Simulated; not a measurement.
# Gd2SO2: parallel and opposed starts, part 2 of 2

Aim: find out whether Gd2SO2 carries moments, and which collinear order costs least.

Plane-wave spin-polarised DFT; first run at PBEsol with U = 6 eV on Gd f; each input names its own settings.

So far. Step 3 (Start 2: antiferro +−): The run ends antiferromagnetic, with moments up to 6.87 μB, 1.01 meV an atom below the first run in free energy. Step 4 (Start 3: antiferro q=(0,1/2,0) +−−+): The run ends antiferromagnetic, with moments up to 6.87 μB, 0.751 meV an atom below the first run in free energy.

## Step 5: Run 4 (antiferro q=(0,0,1/2) +−−+)

Level of this step: PBEsol with U = 6 eV on Gd f; plane-wave spin-polarised DFT, collinear, default PAW files, self-consistent single point.

A self-consistent run from these starting moments shows which magnetic state they lead to.

The cell is doubled to 10 atoms to hold this order.

This run holds the same structure in another cell (b 7.702 → 3.851 Å, c 6.664 → 13.328 Å).

The input, input.yaml:

```yaml
crystal:
  lattice:
    - [3.851, 0.0, 0.0]
    - [-1.9255, 3.33506383, 0.0]
    - [0.0, 0.0, 13.328]
  atoms:
    - { symbol: Gd, position: [0.6666666667, 0.3333333333, 0.134], spin: 7.0 }
    - { symbol: Gd, position: [0.6666666667, 0.3333333333, 0.634], spin: -7.0 }
    - { symbol: Gd, position: [0.3333333333, 0.6666666667, 0.366], spin: -7.0 }
    - { symbol: Gd, position: [0.3333333333, 0.6666666667, 0.866], spin: 7.0 }
    - { symbol: S, position: [0.0, 0.0, 0.0] }
    - { symbol: S, position: [0.0, 0.0, 0.5] }
    - { symbol: O, position: [0.3333333333, 0.6666666667, 0.186] }
    - { symbol: O, position: [0.3333333333, 0.6666666667, 0.686] }
    - { symbol: O, position: [0.6666666667, 0.3333333333, 0.314] }
    - { symbol: O, position: [0.6666666667, 0.3333333333, 0.814] }
magnetization:
  spin_polarized: true
kpoints:
  mp_grid: { grid: [8, 8, 2] }
hamiltonian:
  xc: pbesol
  hubbard:
    sites: [{ species: Gd, l: f, u_eff: 6.0 }]
    projectors: ortho-atomic
scf:
  occupations: { method: fermi_dirac, width: 0.05 }
  lower_state_search: "off"
checkpoint:
  write: ground.run
  compress: false
  write_wavefunctions: false
  write_every: 100000
```

Launch:

```
dft run input.yaml --threads 4 --pin off --max-ram 8192MiB --backend cpu --events-out ev --progress --plain --runs-dir out
```

Numbers of over 12 decimals in the logs are rounded to 6 here.

Output:

```text
[...]
Crystal: 10 atoms, lattice volume = 171.176 Å³
Basis set: ecut = 420 eV, 3297 PW (Γ)
Bands: 82, of which v1, the nominal top of the filled ones, is band 54 counted from 1 (53 counted from 0)
Symmetry: 12 space group operations
[...]
k-points: 20 of 128
[...]
Starting moments: Σ|m| = 28 μB on 4 of 10 sites
[...]
Per-site moments (μB) at R_I (Å): [(6.866746, 0.960667), (-6.866746, 0.960667), (-6.866746, 0.960667), (6.866746, 0.960667), (-0.033579, 1.176386), (0.033579, 1.176386), (-0.024775, 0.960667), (0.024775, 0.960667), (0.024775, 0.960667), (-0.024775, 0.960667)]
Free energy (F): -40945.483704 eV
[...]
Internal energy: -40945.483704 eV  (E = F + TS)
E sigma→0 (E₀):  -40945.483704 eV
Fermi energy:    12.204367 eV
[...]
Occupation matrices written to <dir>
[key lines of the parts left out:]
SCF converged after 14 iterations
Magnetization: 0.0000 μB (54.0000 up, 54.0000 down)
```

Wall time 6.4 s (4 threads of Arm Neoverse V2, shared host); peak memory 0.97 GiB; 24 s of CPU time.

The run ends antiferromagnetic, with moments up to 6.87 μB, 0.275 meV an atom below the first run in free energy.

## Step 6: Order 5, typed as antiferro q=(0,1/2,1/2) +−+−

This order needs a doubled cell of 10 atoms.

This run holds the same structure in another cell (b 3.851 → 7.702 Å, c 13.328 → 7.697 Å, α 90.0 → 60.0°, β 90.0 → 104.5°).

input.yaml, the sections that differ from step 5:

```yaml
crystal:
  lattice:
    - [3.851, 0.0, 0.0]
    - [-3.851, 6.67012766, 0.0]
    - [-1.9255, 3.33506383, 6.664]
  atoms:
    - { symbol: Gd, position: [0.6666666667, 0.0326666666, 0.268], spin: 7.0 }
    - { symbol: Gd, position: [0.6666666667, 0.5326666666, 0.268], spin: -7.0 }
    - { symbol: Gd, position: [0.3333333333, 0.9673333334, 0.732], spin: 7.0 }
    - { symbol: Gd, position: [0.3333333333, 0.4673333333, 0.732], spin: -7.0 }
    - { symbol: S, position: [0.0, 0.0, 0.0] }
    - { symbol: S, position: [0.0, 0.5, 0.0] }
    - { symbol: O, position: [0.3333333333, 0.1473333333, 0.372] }
    - { symbol: O, position: [0.3333333333, 0.6473333334, 0.372] }
    - { symbol: O, position: [0.6666666667, 0.8526666666, 0.628] }
    - { symbol: O, position: [0.6666666667, 0.3526666666, 0.628] }
kpoints:
  mp_grid: { grid: [8, 8, 8] }
# magnetization, hamiltonian, scf, checkpoint: as in step 5
```

Output:

```text
[...]
Crystal: 10 atoms, lattice volume = 171.176 Å³
Basis set: ecut = 420 eV, 3351 PW (Γ)
Bands: 82, of which v1, the nominal top of the filled ones, is band 54 counted from 1 (53 counted from 0)
Symmetry: 4 space group operations
[...]
k-points: 150 of 512
[...]
Starting moments: Σ|m| = 28 μB on 4 of 10 sites
[...]
Per-site moments (μB) at R_I (Å): [(6.866612, 0.960667), (-6.866612, 0.960667), (6.866612, 0.960667), (-6.866612, 0.960667), (-0.011208, 1.176386), (0.011208, 1.176386), (-0.019931, 0.960667), (0.019931, 0.960667), (-0.019931, 0.960667), (0.019931, 0.960667)]
Free energy (F): -40945.487834 eV
[...]
Internal energy: -40945.487834 eV  (E = F + TS)
E sigma→0 (E₀):  -40945.487834 eV
Fermi energy:    12.198335 eV
[...]
Occupation matrices written to <dir>
[key lines of the parts left out:]
SCF converged after 14 iterations
Magnetization: 0.0000 μB (54.0000 up, 54.0000 down)
```

Elapsed: 84 s, on 4 threads; peak memory 3.4 GiB.

The run ends antiferromagnetic, with moments up to 6.87 μB, 0.688 meV an atom below the first run in free energy.

## Step 7: Energies of the orders

Lowest of the starts tried; no proof of the ground state. Ranking, by row:

| typed order | final state | order kept | energy over the lowest (meV an atom) | energy (meV a magnetic atom) | largest moment (μB) | net moment (μB a cell) | atoms |
| --- | --- | --- | --- | --- | --- | --- | --- |
| antiferro +- | antiferromagnetic | yes | 0 | 0 | 6.869 | 0 | 5 |
| antiferro q=(0,1/2,0) +--+ | antiferromagnetic | yes | 0.257 | 0.643 | 6.867 | 0 | 10 |
| antiferro q=(0,1/2,1/2) +-+- | antiferromagnetic | yes | 0.32 | 0.8 | 6.867 | 0 | 10 |
| antiferro q=(0,0,1/2) +--+ | antiferromagnetic | yes | 0.733 | 1.832 | 6.867 | 0 | 10 |
| ferro ++ | ferromagnetic | yes | 1.008 | 2.52 | 6.866 | 14 | 5 |

## Step 8: Against a Heisenberg model

Couplings from a run on the lowest state (constrained moments), the nearest shells, then any above a tenth of the largest J:

| pair | distance (Å) | mean J (meV) | range within the shell (meV) |
| --- | --- | --- | --- |
| Gd–Gd | 3.81 | -0.122 | 0 |
| Gd–Gd | 3.85 | -0.0868 | 0 |
| Gd–Gd | 4.21 | -0.110 | 0 |
| Gd–Gd | 5.42 | -0.00441 | 0 |
| Gd–Gd | 5.70 | -0.198 | 0 |
| Gd–Gd | 6.65 | 0.00107 | 0 |
| Gd–Gd | 6.66 | 7.5e-4 | 0 |
| Gd–Gd | 6.88 | 0.00219 | 0 |

With E = −Σ J e·e over ordered pairs, summed pair by pair out to 11.68 Å, the orders cost (meV a magnetic atom):

```csv
typed order,self-consistent,from the couplings
antiferro +-,0.0,0.0
"antiferro q=(0,1/2,0) +--+",0.6,1.0
"antiferro q=(0,1/2,1/2) +-+-",0.8,1.2
"antiferro q=(0,0,1/2) +--+",1.8,1.8
ferro ++,2.5,2.6
```

## Step 9: Outcome

```yaml
lowest_state_found: antiferromagnetic (typed antiferro +−)
largest_site_moment_in_that_state: 6.87 μB
net_moment_a_cell_in_that_state: 0 μB
next_state: antiferromagnetic, 0.643 meV a magnetic atom higher
```

Of the runs that finished, the antiferromagnetic state from the start «antiferro +−» lies lowest, with moments up to 6.87 μB, 0.64 meV a magnetic atom below the next, another antiferromagnetic state. The two lowest states lie so close that the mesh, the functional or spin–orbit coupling could swap them. The moments on Gd change by no more than 1 % between the orders, so they keep their size. The couplings rank the orders as the self-consistent runs do; the largest miss is 0.402 meV, on an order at 0.800 meV.

**Limits.** The k meshes of the cells are not all equivalent, which blurs small differences. Only 5 distinct end states were reached, which is no proof of the ground state: further patterns and wavevectors are not in the ranking. The cell is a database entry; whether it is the phase that this substance takes at low temperature was not checked, so the results belong to this structure alone. The program's own search for lower states was off in the run that this rests on. The 4f shell is half filled, so it carries no orbital moment to first order.

[Logs and program files are shortened in this print: banners, set-up blocks, solver, clock and traceback lines can be left out without a mark of their own.]

[Logs are printed without paths, hosts, clocks, repeated set-up lines and the standing remarks that a program may print on its own settings, such as how far it seeks lower states.]

[Hosts, paths, dates, database ids (printed as entryN), source tags and the programs' standing remarks are cut or masked in the printed files.]

[Where a cell is said to come from a database of computed structures, the database is the Materials Project.]
